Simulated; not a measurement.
## Charge state 0 of Sb_Br in ThBr4 (I4_1/amd)

Aim: the structure, spin and electronic states of Sb_Br in ThBr4 (I4_1/amd) with charge 0. The model is a cell of 40 host atoms with 1 Br taken out and 1 Sb put in.

Program: an electronic-structure code. Level of theory: plane-wave PAW DFT, PBEsol; relaxation and single points of a defect supercell. Results are calculated unless marked as measured.

### Step 1. The structure

The cell holds 40 atoms: 8 Th, 31 Br and 1 Sb. Cell: a = 11.932 Å, b = 11.932 Å, c = 12.582 Å, α = 58.2°, β = 58.2°, γ = 63.6°. It derives from ThBr4 (space group I4_1/amd). Nearest the centre at fractional (0.620, 0.305, 0.695): Sb11 at 0.00 Å, Th7 at 2.86 Å, Th4 at 3.06 Å, Br36 at 3.29 Å, Br24 at 3.38 Å, Br30 at 3.63 Å, Br19 at 3.63 Å, Br16 at 3.81 Å.

Screening for the image-charge correction: ε∞ = (4.86, 4.86, 4.38), ε0 = (12.44, 12.44, 7.43), from a response run on this crystal (DFPT, PBEsol) at that run's own cell.

The cell's shortest repeat is 11.9 Å.

The total moment is held at 2 μB.

### Step 2. Relaxation, PBEsol

Random displacements of about 0.05 Å break the site symmetry at the start, so that the relaxation can reach a distorted minimum if there is one. Forces are taken at one point at (¼, ¼, ¼). The moment is locked at 2 μB to get this spin state; other moments, where tried, are runs of their own.

The input, q0_M2.relax/input.yaml:

```yaml
crystal:
  lattice:
    - [0.0, 8.89666232, 7.95102083]
    - [8.89666232, 0.0, 7.95102083]
    - [8.89666232, 8.89666232, 0.0]
  atoms:
    - { symbol: Th, position: [0.125, 0.625, 0.875] }
    - { symbol: Th, position: [0.375, 0.875, 0.125] }
    - { symbol: Th, position: [0.625, 0.125, 0.375] }
    - { symbol: Th, position: [0.875, 0.375, 0.625] }
    - { symbol: Th, position: [0.0, 0.0, 0.0] }
    - { symbol: Th, position: [0.25, 0.25, 0.25] }
    - { symbol: Th, position: [0.5, 0.5, 0.5] }
    - { symbol: Th, position: [0.75, 0.75, 0.75] }
    - { symbol: Br, position: [0.12013514, 0.80525812, 0.19474188] }
    - { symbol: Br, position: [0.37013514, 0.05525812, 0.44474188] }
    - { symbol: Sb, position: [0.62013514, 0.30525812, 0.69474188] }
    - { symbol: Br, position: [0.87013514, 0.55525812, 0.94474188] }
    - { symbol: Br, position: [0.24513514, 0.43025812, 0.75486486] }
    - { symbol: Br, position: [0.49513514, 0.68025812, 0.00486486] }
    - { symbol: Br, position: [0.74513514, 0.93025812, 0.25486486] }
    - { symbol: Br, position: [0.99513514, 0.18025812, 0.50486486] }
    - { symbol: Br, position: [0.12986486, 0.44474188, 0.37013514] }
    - { symbol: Br, position: [0.37986486, 0.69474188, 0.62013514] }
    - { symbol: Br, position: [0.62986486, 0.94474188, 0.87013514] }
    - { symbol: Br, position: [0.87986486, 0.19474188, 0.12013514] }
    - { symbol: Br, position: [0.00486486, 0.81974188, 0.68025812] }
    - { symbol: Br, position: [0.25486486, 0.06974188, 0.93025812] }
    - { symbol: Br, position: [0.50486486, 0.31974188, 0.18025812] }
    - { symbol: Br, position: [0.75486486, 0.56974188, 0.43025812] }
    - { symbol: Br, position: [0.06974188, 0.25486486, 0.74513514] }
    - { symbol: Br, position: [0.31974188, 0.50486486, 0.99513514] }
    - { symbol: Br, position: [0.56974188, 0.75486486, 0.24513514] }
    - { symbol: Br, position: [0.81974188, 0.00486486, 0.49513514] }
    - { symbol: Br, position: [0.19474188, 0.87986486, 0.80525812] }
    - { symbol: Br, position: [0.44474188, 0.12986486, 0.05525812] }
    - { symbol: Br, position: [0.69474188, 0.37986486, 0.30525812] }
    - { symbol: Br, position: [0.94474188, 0.62986486, 0.55525812] }
    - { symbol: Br, position: [0.05525812, 0.37013514, 0.12986486] }
    - { symbol: Br, position: [0.30525812, 0.62013514, 0.37986486] }
    - { symbol: Br, position: [0.55525812, 0.87013514, 0.62986486] }
    - { symbol: Br, position: [0.80525812, 0.12013514, 0.87986486] }
    - { symbol: Br, position: [0.18025812, 0.99513514, 0.31974188] }
    - { symbol: Br, position: [0.43025812, 0.24513514, 0.56974188] }
    - { symbol: Br, position: [0.68025812, 0.49513514, 0.81974188] }
    - { symbol: Br, position: [0.93025812, 0.74513514, 0.06974188] }
  host:
    repeats: [1, 1, 1]
    atoms:
      - { symbol: Th, position: [0.125, 0.625, 0.875] }
      - { symbol: Th, position: [0.375, 0.875, 0.125] }
      # ... 38 more atoms of the perfect host
basis:
  ecutwfc: 420
  xc_grid: 2
hamiltonian:
  xc: pbesol
kpoints:
  mp_grid: { grid: [1, 1, 1], shift: [0.25, 0.25, 0.25] }
magnetization:
  spin_polarized: true
  initial_magnetization: 2
  spin_locking: { lock_magnetization: hard }
scf:
  occupations: { method: fixed }
  max_iter: 60
output:
  forces: true
  charged_corrections:
    epsilon: [4.86, 4.86, 4.38]
    static_epsilon: [12.44, 12.44, 7.43]
    defect_position: [0.620135, 0.305258, 0.694742]
relax:
  f_tol: 0.02
  max_steps: 80
  random_displacement: { amplitude: 0.05, seed: 1495 }
checkpoint:
  write: "../q0_M2.relax.run"
  compress: false
  write_wavefunctions: true
  write_every: 100000
```

Started as:

```sh
dft run input.yaml --threads 4 --pin off --max-ram 7536MiB --backend cpu --events-out ev --progress --plain --runs-dir out
```

Numbers of over 12 decimals in the logs are rounded to 6 here.

What it wrote:

```text
[... repeated set-up lines and file paths are left out, and long positions are rounded to six places ...]
Engine: dft, aarch64-unknown-linux-gnu
Pseudopotentials: kind: paw
Pseudopotential: Th, paw, valence charge 12, recommended cutoff 420 eV (normal), Th.paw
Pseudopotential: Br, paw, valence charge 7, recommended cutoff 420 eV (normal), Br.paw
Pseudopotential: Sb, paw, valence charge 15, recommended cutoff 420 eV (normal), Sb.paw
Functional definition: PBEsol
  exchange = pbesol_x
  correlation = pbesol_c
Crystal: 40 atoms, lattice volume = 1258.656 Å³
Basis set: ecut = 420 eV, 24547 PW (Γ), exchange–correlation on 160×160×180 points (8 copies of the dense FFT grid, shifted against one another)
Bands: 205, of which v1, the nominal top of the filled ones, is band 164 counted from 1 (163 counted from 0)
Symmetry: 1 space group operations
k-points: 1
Non-local potential: Th, projectors of the file, l = 0: 3, l = 1: 2, l = 2: 2, l = 3: 3
Non-local potential: Br, projectors of the file, l = 0: 2, l = 1: 2, l = 2: 2
Non-local potential: Sb, projectors of the file, l = 0: 2, l = 1: 2, l = 2: 2, l = 3: 2
PAW form: soft (Blöchl's): semilocal exchange-correlation on the pseudo side does not see the compensation charge
PAW frozen core: Th, regenerated for the run's functional, and the local potential with it (the file was generated under x = pbe(κ = 0.804, μ = 0.219515), c = pbe(β = 0.066725))
PAW frozen core: Br, regenerated for the run's functional, and the local potential with it (the file was generated under x = pbe(κ = 0.804, μ = 0.219515), c = pbe(β = 0.066725))
PAW frozen core: Sb, regenerated for the run's functional, and the local potential with it (the file was generated under x = pbe(κ = 0.804, μ = 0.219515), c = pbe(β = 0.066725))
PAW one-centre angular grid: Th, 590 points (default); XC on 64 Gauss nodes
PAW one-centre angular grid: Br, 110 points (default); XC on 64 Gauss nodes
PAW one-centre angular grid: Sb, 590 points (default); XC on 64 Gauss nodes
Initial density: superposition of atomic densities (chi_scale 0.1, normalization cell, long waves kept (reshape's long-wave potential 0.08 eV rms))
Starting moments: Σ|m| = 2 μB on 40 of 40 sites
Initial wavefunctions: pseudopotential atomic-orbital guess
Functional: x = pbesol(κ = 0.804, μ = 0.123457), c = pbesol(β = 0.046)
SCF iter   1: F=—  HF=-195764.229233 eV  |F-HF|=—  |Δ(HF+E_count)|=         —  Δρ=2.17e-2 (↑2.17e-2 ↓2.03e-2)  dr2=8.51e1  dr2_m=8.35e-2  M=2.000 μB ∫|m|=2.024 μB  β_m=0.30  ethr=3.10e-3  ⟨swp⟩=4.0  Hψ=1446  notcnv=0  defer=64
preconditioner: auto → Resta (q_TF=auto, 2.180 Å⁻¹)  ε∞=7.6  [insulator: Δε(μ)=0.101 eV  Ē_g=6.497 eV  n_scr=224 (ndim 8)  ℏωp=16.7 eV  f_vac=0.004  ε∞_Penn≈7.6]
spin=Collinear: Resta preconditioning applied to the charge; magnetization (m = ρ↑ − ρ↓) channel mixes plain (no charge-response kernel on spin).
SCF iter   2: F=—  HF=-195754.429079 eV  |F-HF|=—  |Δ(HF+E_count)|=    9.80e0  Δρ=9.70e-3 (↑9.70e-3 ↓9.42e-3)  dr2=1.25e1  dr2_m=1.01e-1  M=2.000 μB ∫|m|=2.039 μB  β_m=0.36  ethr=3.10e-3  ⟨swp⟩=5.0  Hψ=942  notcnv=0  defer=44
SCF iter   3: F=—  HF=-195752.574715 eV  |F-HF|=—  |Δ(HF+E_count)|=    1.85e0  Δρ=5.36e-3 (↑5.36e-3 ↓5.30e-3)  dr2=2.94e0  dr2_m=4.29e-2  M=2.000 μB ∫|m|=2.043 μB  β_m=0.51  ethr=3.10e-3  ⟨swp⟩=2.5  Hψ=614  notcnv=0  defer=55
SCF iter   4: F=—  HF=-195752.013495 eV  |F-HF|=—  |Δ(HF+E_count)|=   5.61e-1  Δρ=1.66e-3 (↑1.59e-3 ↓1.66e-3)  dr2=2.27e-1  dr2_m=4.01e-3  M=2.000 μB ∫|m|=2.053 μB  β_m=0.59  ethr=8.96e-4  ⟨swp⟩=2.5  Hψ=660  notcnv=0  defer=57
SCF iter   5: F=—  HF=-195752.003376 eV  |F-HF|=—  |Δ(HF+E_count)|=   1.01e-2  Δρ=6.30e-4 (↑5.89e-4 ↓6.30e-4)  dr2=3.25e-2  dr2_m=1.89e-4  M=2.000 μB ∫|m|=2.060 μB  β_m=0.80  ethr=6.91e-5  ⟨swp⟩=4.0  Hψ=709  notcnv=0  defer=78
SCF iter   6: F=—  HF=-195752.018100 eV  |F-HF|=—  |Δ(HF+E_count)|=   1.47e-2  Δρ=1.94e-4 (↑1.94e-4 ↓1.80e-4)  dr2=2.81e-3  dr2_m=2.16e-5  M=2.000 μB ∫|m|=2.059 μB  β_m=0.89  ethr=9.92e-6  ⟨swp⟩=3.5  Hψ=615  notcnv=0  defer=78
SCF iter   7: F=—  HF=-195752.022124 eV  |F-HF|=—  |Δ(HF+E_count)|=   4.02e-3  Δρ=7.34e-5 (↑7.34e-5 ↓7.02e-5)  dr2=6.73e-4  dr2_m=3.17e-6  M=2.000 μB ∫|m|=2.058 μB  β_m=0.93  ethr=8.56e-7  ⟨swp⟩=2.0  Hψ=726  notcnv=0  defer=78
SCF iter   8: F=—  HF=-195752.022492 eV  |F-HF|=—  |Δ(HF+E_count)|=   3.69e-4  Δρ=2.40e-5 (↑2.32e-5 ↓2.40e-5)  dr2=6.93e-5  dr2_m=2.98e-7  M=2.000 μB ∫|m|=2.058 μB  β_m=0.95  ethr=2.05e-7  ⟨swp⟩=2.0  Hψ=672  notcnv=0  defer=78
SCF iter   9: F=-195752.022508 eV  HF=-195752.022511 eV  |F-HF|=2.76e-6  |Δ(HF+E_count)|=   1.84e-5  Δρ=8.51e-6 (↑8.25e-6 ↓8.51e-6)  dr2=8.14e-6  dr2_m=3.25e-8  M=2.000 μB ∫|m|=2.058 μB  ethr=3.05e-9  ⟨swp⟩=5.0  Hψ=1297  notcnv=0
SCF 1 converged in 9 iterations: F = -195752.022508 eV  dr2 = 8.14e-6
  greatest PAW one-centre occupation: 0.998 electrons in one spin orbital (limit 2), on the Sb atom at site 10 (counted from 0), in its partial waves of l = 2
relax step   1: F+E_penalty+E_count = -195752.02250795 eV  Δ(F+E_penalty+E_count) = +0.000e0 eV  max|allowed force component| = 2.798e0 eV/Å  Δτ_max = 0.0000 Å  (9 SCF iters, dr2 threshold 1.00e-5 eV, accepted)
[... the SCF cycles and remarks between the steps are left out from here to the last step ...]
relax step   2: F+E_penalty+E_count = -195752.63838990 eV  Δ(F+E_penalty+E_count) = -6.159e-1 eV  max|allowed force component| = 6.458e-1 eV/Å  Δτ_max = 0.1949 Å  (6 SCF iters, dr2 threshold 1.00e-4 eV, accepted)
relax step   3: F+E_penalty+E_count = -195752.71929806 eV  Δ(F+E_penalty+E_count) = -8.091e-2 eV  max|allowed force component| = 2.892e-1 eV/Å  Δτ_max = 0.2000 Å  (6 SCF iters, dr2 threshold 2.61e-5 eV, accepted)
relax step   4: F+E_penalty+E_count = -195752.77162356 eV  Δ(F+E_penalty+E_count) = -5.233e-2 eV  max|allowed force component| = 7.684e-2 eV/Å  Δτ_max = 0.0727 Å  (6 SCF iters, dr2 threshold 5.23e-6 eV, accepted)
relax step   5: F+E_penalty+E_count = -195752.77556697 eV  Δ(F+E_penalty+E_count) = -3.943e-3 eV  max|allowed force component| = 1.658e-2 eV/Å  Δτ_max = 0.0332 Å  (6 SCF iters, dr2 threshold 4.17e-7 eV, accepted)
iter 1 solved again at ethr=1.04e-10 eV; its pass at ethr=3.10e-3 eV (dr2=3.42e-7 eV) is discarded
SCF iter   1: F=—  HF=-195752.775567 eV  |F-HF|=—  |Δ(HF+E_count)|=         —  Δρ=1.76e-6 (↑1.76e-6 ↓1.65e-6)  dr2=3.42e-7  dr2_m=1.28e-9  M=2.000 μB ∫|m|=2.051 μB  β_m=0.30  ethr=1.04e-10  ⟨swp⟩=1.0  Hψ=1006  notcnv=0  defer=73
SCF iter   2: F=—  HF=-195752.775567 eV  |F-HF|=—  |Δ(HF+E_count)|=   1.75e-8  Δρ=1.21e-6 (↑1.21e-6 ↓1.20e-6)  dr2=1.54e-7  dr2_m=5.38e-10  M=2.000 μB ∫|m|=2.051 μB  β_m=0.57  ethr=1.04e-10  ⟨swp⟩=2.0  Hψ=370  notcnv=0  defer=73
SCF iter   3: F=-195752.775567 eV  HF=-195752.775567 eV  |F-HF|=2.00e-8  |Δ(HF+E_count)|=   7.54e-8  Δρ=5.06e-7 (↑5.01e-7 ↓5.06e-7)  dr2=3.10e-8  dr2_m=4.56e-11  M=2.000 μB ∫|m|=2.051 μB  ethr=3.05e-11  ⟨swp⟩=5.0  Hψ=1203  notcnv=0
SCF 6 converged in 3 iterations: F = -195752.775567 eV  dr2 = 3.10e-8
relax step   6: F+E_penalty+E_count = -195752.77556713 eV  Δ(F+E_penalty+E_count) = -1.553e-7 eV  max|allowed force component| = 1.659e-2 eV/Å  Δτ_max = 0.0000 Å  (3 SCF iters, accepted)
NSCF: frozen V_eff on 1 k-points
the band table was solved once a step of the walk had ended and its energy, with any forces and stress, was formed, with the checks that follow a solve (2085 applications of the Hamiltonian). They found nothing against the state; [...]
SCF converged after 3 iterations
Magnetization: 2.0000 μB (165.0000 up, 163.0000 down)
Absolute magnetization: 2.0551 μB (∫|ρ↑−ρ↓|, with the PAW one-centre terms)
Spin contamination: 0.0058 ħ² per cell (⟨S²⟩ above its minimum at these occupations)
Per-site moments (μB) at R_I (Å): [(0.00155249, 1.180079), (0.00663494, 1.169380), (0.00149991, 1.179431), [... 37 left out ...]
Free energy (F): -195752.775567 eV
Harris-Foulkes:  -195752.775567 eV  (|F-HF|=2.00e-8)
Internal energy: -195752.775567 eV  (E = F + TS)
E sigma→0 (E₀):  -195752.775567 eV
Fermi energy:    6.212293 (↑ 6.212293, ↓ 5.908613) eV
--- Per-component energies (eV) ---
  E_band       = -1344.926269
  E_kinetic    = 6155.886043
  E_local      = -13822.092832  (includes V_loc(G=0)·N_el)
  E_nonlocal   = 3839.107055
  E_hartree    = 4232.724432
  E_xc         = -11337.096550
  E_vxc        = -4742.665132  (∫ρ·V_xc dr)
  E_paw        = -167782.180205  (= ΣΔE_a)
  E_vpaw       = -1240.609474  (= ΣTr[D̂ρ^β])
  E_aug_tail   = -0.000011  (compensation charges beyond the density's cutoff)
  E_ewald      = -17043.414365
  E_core_change = 4.290866  (= ΣΔE_core)
  E_smearing   = -0.000000  (= −TS)
  E_closure    = 0.000000  (closes the sum)
  Σ components = -195752.775567   (vs F -195752.775567, Δ=0.00e0)
--- Forces (eV/Å), atoms counted from 1 ---
  atom   1  Th     0.01659069     0.00462697    -0.00434954
  atom   2  Th     0.00876750    -0.00340933    -0.00929950
  atom   3  Th    -0.01581222     0.00463092     0.00270883
  atom   4  Th    -0.00403705    -0.00992556    -0.00040378
  atom   5  Th     0.00524469     0.01362917    -0.00563933
  atom   6  Th    -0.00693958    -0.00406771    -0.00641947
  atom   7  Th    -0.01143010    -0.00229453     0.00819186
  atom   8  Th     0.00638103    -0.00327063     0.00071379
  atom   9  Br    -0.00011931    -0.00964205     0.00208861
  atom  10  Br     0.00202499     0.00277028    -0.00029677
  atom  11  Sb    -0.00149828    -0.00889820    -0.00710056
  atom  12  Br    -0.00041909    -0.00006737     0.00009419
  atom  13  Br    -0.00968649    -0.00035354    -0.00338519
  atom  14  Br    -0.00371676     0.00060166    -0.00122671
  atom  15  Br     0.00088803     0.00197784     0.00325115
  atom  16  Br     0.00559889     0.00012605     0.00153467
  atom  17  Br     0.00671933    -0.00258795    -0.00158023
  atom  18  Br    -0.00232000     0.00043658     0.00315196
  atom  19  Br    -0.00076497     0.00375104     0.00551891
  atom  20  Br    -0.00603019     0.00247491    -0.00146628
  atom  21  Br    -0.00152925     0.00022517     0.00050116
  atom  22  Br    -0.00091047    -0.00254165     0.00172182
  atom  23  Br     0.00121665    -0.00017373    -0.00026344
  atom  24  Br    -0.00071264     0.00543289     0.00976932
  atom  25  Br     0.00021752     0.00180067     0.00388246
  atom  26  Br     0.00316143    -0.00437321     0.00080330
  atom  27  Br     0.00082968     0.00781277    -0.00261771
  atom  28  Br    -0.00305275    -0.00154835    -0.00302078
  atom  29  Br     0.00142430    -0.00121567     0.00026955
  atom  30  Br    -0.00285031    -0.00001430     0.00702434
  atom  31  Br     0.01013739     0.00221251     0.00038745
  atom  32  Br    -0.00707518    -0.00246372    -0.00027965
  atom  33  Br     0.00047386     0.00336624     0.00482212
  atom  34  Br     0.00258853     0.00499329    -0.00295943
  atom  35  Br     0.00195160     0.00367071     0.00153394
  atom  36  Br     0.00112798    -0.00825426    -0.00755099
  atom  37  Br    -0.00300129    -0.00081086    -0.00039343
  atom  38  Br     0.01168639    -0.00027246    -0.00437158
  atom  39  Br    -0.00318406     0.00130881     0.00123484
  atom  40  Br    -0.00196011     0.00029989     0.00341383
  max |Σ_I F_I| component: 3.67e-5 eV/Å
--- Band table (eV) ---
  k-point 0 ↑: bands = ["-33.9863", "-33.9801", "-33.9660", "-33.9611", [... 197 left out ...] "8.1727", "8.1844", "8.1970", "8.2080"]
  k-point 0 ↓: bands = ["-33.9785", "-33.9733", "-33.9618", "-33.9602", [... 197 left out ...] "8.1921", "8.1975", "8.2075", "8.2250"]
--- Relaxed structure (6 steps of the walk, 6 accepted, 0 SCFs on fresh bases) ---
  F+E_penalty+E_count = -195752.77556713 eV   max|allowed force component| = 1.659e-2 eV/Å
  atoms:
    - { symbol: Th, position: [0.123764, 0.625625, 0.875559] }
    - { symbol: Th, position: [0.376618, 0.877135, 0.122996] }
    - { symbol: Th, position: [0.624567, 0.124226, 0.374574] }
    - { symbol: Th, position: [0.885505, 0.372279, 0.628097] }
    - { symbol: Th, position: [0.002975, -0.002785, 0.002629] }
    - { symbol: Th, position: [0.250842, 0.250926, 0.249192] }
    - { symbol: Th, position: [0.485610, 0.503067, 0.496749] }
    - { symbol: Th, position: [0.751058, 0.750656, 0.748990] }
    - { symbol: Br, position: [0.123699, 0.804514, 0.192812] }
    - { symbol: Br, position: [0.375986, 0.049094, 0.438243] }
    - { symbol: Sb, position: [0.622500, 0.293081, 0.702811] }
    - { symbol: Br, position: [0.865844, 0.559707, 0.948753] }
    - { symbol: Br, position: [0.234949, 0.433490, 0.754535] }
    - { symbol: Br, position: [0.495905, 0.682405, 0.003404] }
    - { symbol: Br, position: [0.750462, 0.922646, 0.261764] }
    - { symbol: Br, position: [1.001179, 0.177142, 0.507988] }
    - { symbol: Br, position: [0.132696, 0.447819, 0.365499] }
    - { symbol: Br, position: [0.379481, 0.690476, 0.623605] }
    - { symbol: Br, position: [0.632627, 0.947513, 0.868135] }
    - { symbol: Br, position: [0.879930, 0.193952, 0.121590] }
    - { symbol: Br, position: [0.006450, 0.818591, 0.677804] }
    - { symbol: Br, position: [0.260683, 0.068895, 0.927598] }
    - { symbol: Br, position: [0.505644, 0.319406, 0.178740] }
    - { symbol: Br, position: [0.744751, 0.554301, 0.444570] }
    - { symbol: Br, position: [0.074011, 0.251254, 0.752135] }
    - { symbol: Br, position: [0.323186, 0.502853, 0.991185] }
    - { symbol: Br, position: [0.568758, 0.755692, 0.245263] }
    - { symbol: Br, position: [0.814632, 0.011235, 0.499501] }
    - { symbol: Br, position: [0.192886, 0.881015, 0.803408] }
    - { symbol: Br, position: [0.445439, 0.134675, 0.049506] }
    - { symbol: Br, position: [0.691731, 0.378034, 0.307409] }
    - { symbol: Br, position: [0.942327, 0.637562, 0.549125] }
    - { symbol: Br, position: [0.054759, 0.370144, 0.130945] }
    - { symbol: Br, position: [0.294384, 0.628169, 0.376475] }
    - { symbol: Br, position: [0.553696, 0.870937, 0.631867] }
    - { symbol: Br, position: [0.808738, 0.114761, 0.887757] }
    - { symbol: Br, position: [0.179880, 0.999297, 0.315439] }
    - { symbol: Br, position: [0.419456, 0.249215, 0.562412] }
    - { symbol: Br, position: [0.685096, 0.493404, 0.821940] }
    - { symbol: Br, position: [0.933692, 0.739851, 0.075748] }
```

It took 1.9 min on 4 threads of Arm Neoverse V2, shared host; peak memory 2.9 GiB.

The steps of the relaxation:

```csv
step,energy less that of the first step (eV),largest force component (eV/Å)
1,0.0000,2.7976
2,-0.6159,0.6458
3,-0.6968,0.2892
4,-0.7491,0.0768
5,-0.7531,0.0166
6,-0.7531,0.0166
```

The atoms that moved most (Å, from the sites as typed, ahead of the random displacement, the mean shift of all atoms taken out):

```csv
atom,dx,dy,dz,length
Br24,-0.010,0.034,-0.199,0.202
Th7,-0.001,-0.160,-0.086,0.181
Br38,-0.029,-0.164,-0.049,0.174
Br34,0.042,-0.130,-0.018,0.138
Th4,0.004,0.118,0.066,0.135
Sb11,-0.036,0.090,-0.074,0.122
Br10,-0.112,-0.009,0.002,0.113
Br13,0.026,-0.096,-0.051,0.112
```

Final coordinates:

```xyz
40
Lattice="0.0000 8.8967 7.9510 8.8967 0.0000 7.9510 8.8967 8.8967 0.0000" Properties=species:S:1:pos:R:3 pbc="T T T"
Th   13.3555    8.8906    5.9584
Th    8.8978    4.4449    9.9686
Th    4.4377    8.8890    5.9537
Th    8.9000   13.4660   10.0007
Th   -0.0014    0.0499    0.0015
Th    4.4494    4.4486    3.9896
Th    8.8950    8.7397    7.8610
Th   13.3418   13.3454   11.9402
Br    8.8729    2.8159    7.3802
Br    4.3357    7.2439    3.3798
Sb    8.8601   11.7908    7.2798
Br   13.4203   16.1439   11.3346
Br   10.5695    8.8031    5.3148
Br    6.1014    4.4422    9.3688
Br   10.5373    9.0054   13.3029
Br    6.0954   13.4265    9.3689
Br    7.2358    4.4323    4.6157
Br   11.6909    8.9241    8.5072
Br   16.1532   13.3518   12.5637
Br    2.8073    8.9102    8.5385
Br   13.3129    6.0876    6.5599
Br    8.8655   10.5717    2.6205
Br    4.4318    6.0887    6.5600
Br    8.8866   10.5810   10.3288
Br    8.9268    7.3499    2.5862
Br   13.2919   11.6935    6.5678
Br    8.9052    7.2421   10.5307
Br    4.5438   11.6914    6.5665
Br   14.9857    8.8637    8.5386
Br    1.6386    4.4034    4.6125
Br    6.0982    8.8890    8.5057
Br   10.5576   13.2689   12.5617
Br    4.4580    1.6521    3.3784
Br    8.9380    5.9684    7.3352
Br   13.3699   10.5476   11.3273
Br    8.9191   15.0931    7.3428
Br   11.6968    4.4067    9.3757
Br    7.2208    8.7353    5.3166
Br   11.7022   13.4076    9.3703
Br    7.2561    8.9806   13.3064
```

The largest force component ends at 0.0166 eV/Å, within the tolerance of 0.02 eV/Å. The energy fell by 0.75 eV, counted from the randomly displaced start.

Neighbours of Sb11 at the end:

```csv
atom,distance (Å)
Th7,3.106
Th4,3.195
Br24,3.280
Br36,3.303
Br19,3.482
Br30,3.493
Br16,3.832
Br39,3.881
```

(Part 1 of 2 ends here.)

[Logs are printed without paths, hosts, clocks, repeated set-up lines and the standing remarks that a program may print on its own settings, such as how far it seeks lower states.]

[Hosts, paths, dates, database ids (printed as entryN), source tags and the programs' standing remarks are cut or masked in the printed files.]

[A defect's name tells the site on which it was built; relaxed atoms can leave that site.]

[For some hosts the program warned that the k-mesh of the response run may be too coarse for force constants and the static dielectric constant; such warnings are not shown here.]
